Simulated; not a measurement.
# CdF2 (model structure): second-harmonic generation and kin

How strongly does CdF2 (model structure) double the frequency of light? The structure is a model built here, which may or may not match a known phase.

Main program and level: unnamed code; DFT, PBE, plane-wave PAW, default files, scalar-relativistic, independent-particle optical response without local fields.

Most raw output is cut from this account.

### Step 1. The structure

The cell holds 3 atoms: 1 Cd and 2 F. Cell: a = 3.128 Å, b = 3.128 Å, c = 28.211 Å, α = 90.0°, β = 90.0°, γ = 90.0°. All Cl replaced by F in a single layer of CdCl2. Vacuum lies along c. The height across the vacuum is the one that the program set for its solve, not the one typed.

### Step 2. Relaxation

Spectra hang on bond lengths, so the cell is first brought to its minimum.

This step: DFT, PBE, plane-wave PAW, default files, scalar-relativistic, relaxation.

input.yaml reads:

```yaml
crystal:
  lattice:
    - [3.12810118, 0.0, 0.0]
    - [0.0, 3.12810118, 0.0]
    - [0.0, 0.0, 18.87485745]
  atoms:
    - { symbol: Cd, position: [0.0, 0.0, 0.5] }
    - { symbol: F, position: [0.5, 0.0, 0.44157016] }
    - { symbol: F, position: [0.0, 0.5, 0.55842984] }
  periodic: [true, true, false]
kpoints:
  mp_grid: { grid: [9, 9, 1] }
scf:
  occupations: { method: fermi_dirac, width: 0.05 }
hamiltonian:
  xc: pbe
  pseudopotentials: { kind: paw }
output:
  forces: true
  stress: true
relax:
  f_tol: 0.02
  max_steps: 50
  cell: {}
```

Run with:

```sh
> dft run input.yaml --threads 4 --pin off --max-ram 8192MiB --backend cpu --events-out ev --progress --plain --runs-dir out
```

It took 14 s on 4 threads of AMD EPYC 9R45, shared host; peak memory 0.69 GiB; 48 s of CPU time.

With the open boundary the program solves in a cell lengthened to 28.2 Å along the normal; volumes below are of that cell.

The steps of the relaxation:

| step | energy less that of the first step (eV) | largest force component (eV/Å) | volume (Å³) |
| --- | --- | --- | --- |
| 1 | 0.0000 | 4.5251 | 276.05 |
| 2 | -1.4025 | 1.2588 | 303.74 |
| 3 | -1.6328 | 0.3305 | 326.26 |
| 4 | -1.6521 | 0.0769 | 342.02 |
| 5 | -1.6552 | 0.0498 | 339.05 |
| 6 | -1.6558 | 0.0003 | 338.60 |
| 7* | -1.8127 | 0.0072 | 338.60 |
| 8 | -1.8885 | 0.0032 | 359.57 |
| 9 | -1.9146 | 0.0603 | 390.91 |
| 10 | -1.9148 | 0.0193 | 391.34 |
| 11 | -1.9147 | 0.0002 | 391.48 |
| 12* | -1.9859 | 0.0001 | 391.48 |
| 13 | -1.9941 | 0.0240 | 413.55 |
| 14 | -1.9921 | 0.0003 | 417.22 |
| 15* | -2.0089 | 0.0003 | 417.22 |
| 16 | -2.0079 | 0.0014 | 420.74 |
| 17* | -2.0093 | 0.0014 | 420.74 |

Relaxation steps marked * repeat the geometry before them on a plane-wave basis chosen anew for their cell, so energy and pressure can jump there.

The run keeps the 8 symmetry operations that it works with, so distortions that break them were not tested.

| cell as run | before | after | change |
| --- | --- | --- | --- |
| a (Å) | 3.128 | 3.862 | +23.5 % |
| b (Å) | 3.128 | 3.862 | +23.5 % |

The atoms that moved most (Å, along periodic axes as changes of fractional coordinates times the final cell, across vacuum about the mean position):

| atom | dx | dy | dz | length |
| --- | --- | --- | --- | --- |
| F3 | 0.000 | 0.000 | -0.166 | 0.166 |
| F2 | 0.000 | 0.000 | 0.166 | 0.166 |

The relaxed structure:

```xyz
3
Lattice="3.8619 0.0000 0.0000 0.0000 3.8619 0.0000 0.0000 0.0000 28.2114" Properties=species:S:1:pos:R:3
Cd    0.0000    0.0000    9.4374
F     1.9309    0.0000    8.5010
F     0.0000    1.9309   10.3739
```

The relaxation ends with a largest force component of 0.0014 eV/Å.

### Step 3. Ground state and bands

The self-consistent density comes first; it also tells whether there is a gap, which decides the occupations and the need for a Drude term.

This step: DFT, PBE, plane-wave PAW, default files, scalar-relativistic, ground state.

input.yaml reads:

```yaml
crystal:
  lattice:
    - [3.8618591873, 0.0, 0.0]
    - [0.0, 3.8618591873, 0.0]
    - [0.0, 0.0, 16.87]
  atoms:
    - { symbol: Cd, position: [0.0, 0.0, 0.5] }
    - { symbol: F, position: [0.5, 0.0, 0.4444906017] }
    - { symbol: F, position: [0.0, 0.5, 0.5555093983] }
kpoints:
  mp_grid: { grid: [7, 7, 1] }
  band_path:
    path: [[0.5, 0.5, 0.0], [0.0, 0.0, 0.0], [0.0, 0.5, 0.0], [0.5, 0.5, 0.0]]
    npoints: 20
scf:
  occupations: { method: fermi_dirac, width: 0.05 }
  n_extra_bands: 7
hamiltonian:
  xc: pbe
  pseudopotentials: { kind: paw }
output:
  forces: true
  stress: true
  populations: true
  write_bands: true
  write_density: true
  write_potential: true
  elf: true
  volumetric_format: npy
```

It took 1.8 s on 4 threads; peak memory 0.6 GiB; 6.1 s of CPU time.

Numbers from this step:

| Item | Value |
| --- | --- |
| free energy | -9871.5070 eV |
| Fermi energy | -4.149 eV |
| gap by band count | 3.823 eV |
| electrons | 34 |
| symmetry operations | 8 |
| gap on the k-mesh | 3.823 eV |
| gap on the path | 3.819 eV |
| least direct gap on the path | 3.952 eV |

There is a gap, 3.82 eV on the path.

### Step 4. Spectrum

The spectrum is a sum over vertical transitions between filled and empty bands at the fixed density, so many empty bands are needed.

This step: DFT, PBE, plane-wave PAW, default files, scalar-relativistic, independent-particle optical response without local fields.

input.yaml, the sections that differ from step 3:

```yaml
kpoints:
  mp_grid: { grid: [7, 7, 1] }
scf:
  occupations: { method: fixed }
output:
  optics:
    e_range: [0, 15]
    de: 0.05
    sigma: 0.1
    nscf_kmesh: { grid: [12, 12, 1] }
    bands: { spectra_wanted_up_to: 15 }
# crystal, hamiltonian: as in step 3
```

Elapsed: 9.6 s, on 4 threads; peak memory 1 GiB; 36 s of CPU time.

This step gave:

| Quantity | Value |
| --- | --- |
| static polarisability along x | 0.4666 Å |
| onset (0.5 % absorbance, or the direct gap if higher) | 4.013 eV |
| strongest absorbance peak | 13.89 eV |
| peak absorbance | 4.369 % |
| least direct gap on the mesh | 3.952 eV |
| bands summed | 49 |
| spectra valid up to | 19.79 eV |
| program's estimate of the k-sum error in Im epsilon | 0.16 % |
| electrons in the f-sum | 6.606 |

The absorbance of the free sheet, E ∥ x or y has structure finer than the step of the table below, so its rows give means over 0.5 eV, whole bins alone (the curve runs from 0 to 15 eV). Peaks (eV: height): 6.75: 1.96, 9.90: 3.51, 13.90: 4.37.

Absorbance of the free sheet, E ∥ x or y against photon energy; means over each step:

| photon energy (eV) | absorbance of the free sheet, E ∥ x or y (%) |
| --- | --- |
| 3.5 | 2.9e-5 |
| 4.0 | 0.606 |
| 4.5 | 1.29 |
| 5.0 | 1.20 |
| 5.5 | 1.31 |
| 6.0 | 1.34 |
| 6.5 | 1.57 |
| 7.0 | 1.52 |
| 7.5 | 1.26 |
| 8.0 | 0.931 |
| 8.5 | 1.62 |
| 9.0 | 1.83 |
| 9.5 | 2.72 |
| 10.0 | 3.16 |
| 10.5 | 2.88 |
| 11.0 | 2.97 |
| 11.5 | 2.36 |
| 12.0 | 2.24 |
| 12.5 | 2.66 |
| 13.0 | 3.01 |
| 13.5 | 3.17 |
| 14.0 | 3.85 |
| 14.5 | 2.69 |

### Step 5. Second-order susceptibility

The static χ(2) follows from first-order wave functions by the 2n+1 theorem, local fields included.

This step: DFT, PBE, plane-wave PAW, default files, scalar-relativistic, static second-order response by perturbation theory.

input.yaml, the sections that differ from step 4:

```yaml
crystal:
  lattice:
    - [3.8618591873, 0.0, 0.0]
    - [0.0, 3.8618591873, 0.0]
    - [0.0, 0.0, 16.87]
  atoms:
    - { symbol: Cd, position: [0.0, 0.0, 0.5] }
    - { symbol: F, position: [0.5, 0.0, 0.4444906017] }
    - { symbol: F, position: [0.0, 0.5, 0.5555093983] }
  periodic: [true, true, false]
dielectric:
  raman: true
# kpoints, scf, hamiltonian: as in step 4
# output: removed
```

Wall time 64 s (4 threads); peak memory 1.9 GiB.

This step gave:

```
largest chi(2) component at low energy : 0.06400 nm pm/V
```

Static second-order susceptibility; symmetry ties some of these components together, cell value times cell height. Chi2, by row:

| component | χ(2) (nm·pm/V) |
| --- | --- |
| xxz | -0.06 |
| yyz | 0.06 |

### Step 6. Results

```
gap on the path                                                      : 3.82 eV
least direct gap on the path                                         : 3.95 eV
static polarisability along x                                        : 0.467 Å
onset (0.5 % absorbance, or the direct gap if higher)                : 4.01 eV
strongest absorbance peak                                            : 13.9 eV
peak absorbance                                                      : 4.37 %
largest chi(2) component at low energy (second-order susceptibility) : 0.0640 nm pm/V
```

In words: The largest component at low energy is 0.0640 nm pm/V. In the base spectrum excitons and phonon-assisted transitions are missing, and so are local fields; PBE gaps are as a rule too small, which pulls the onset down and the polarisability up. In the base run ε includes the program's bounded estimate of what the bands above those summed add. In the base run the cell is 16.9 Å high, and the in-plane polarisability is (ε − 1) times that height over 4π; a run in another cell uses its own height.

[Logs are printed without paths, hosts, clocks, repeated set-up lines and the standing remarks that a program may print on its own settings, such as how far it seeks lower states.]

[Hosts, paths, dates, database ids (printed as entryN), source tags and the programs' standing remarks are cut or masked in the printed files.]
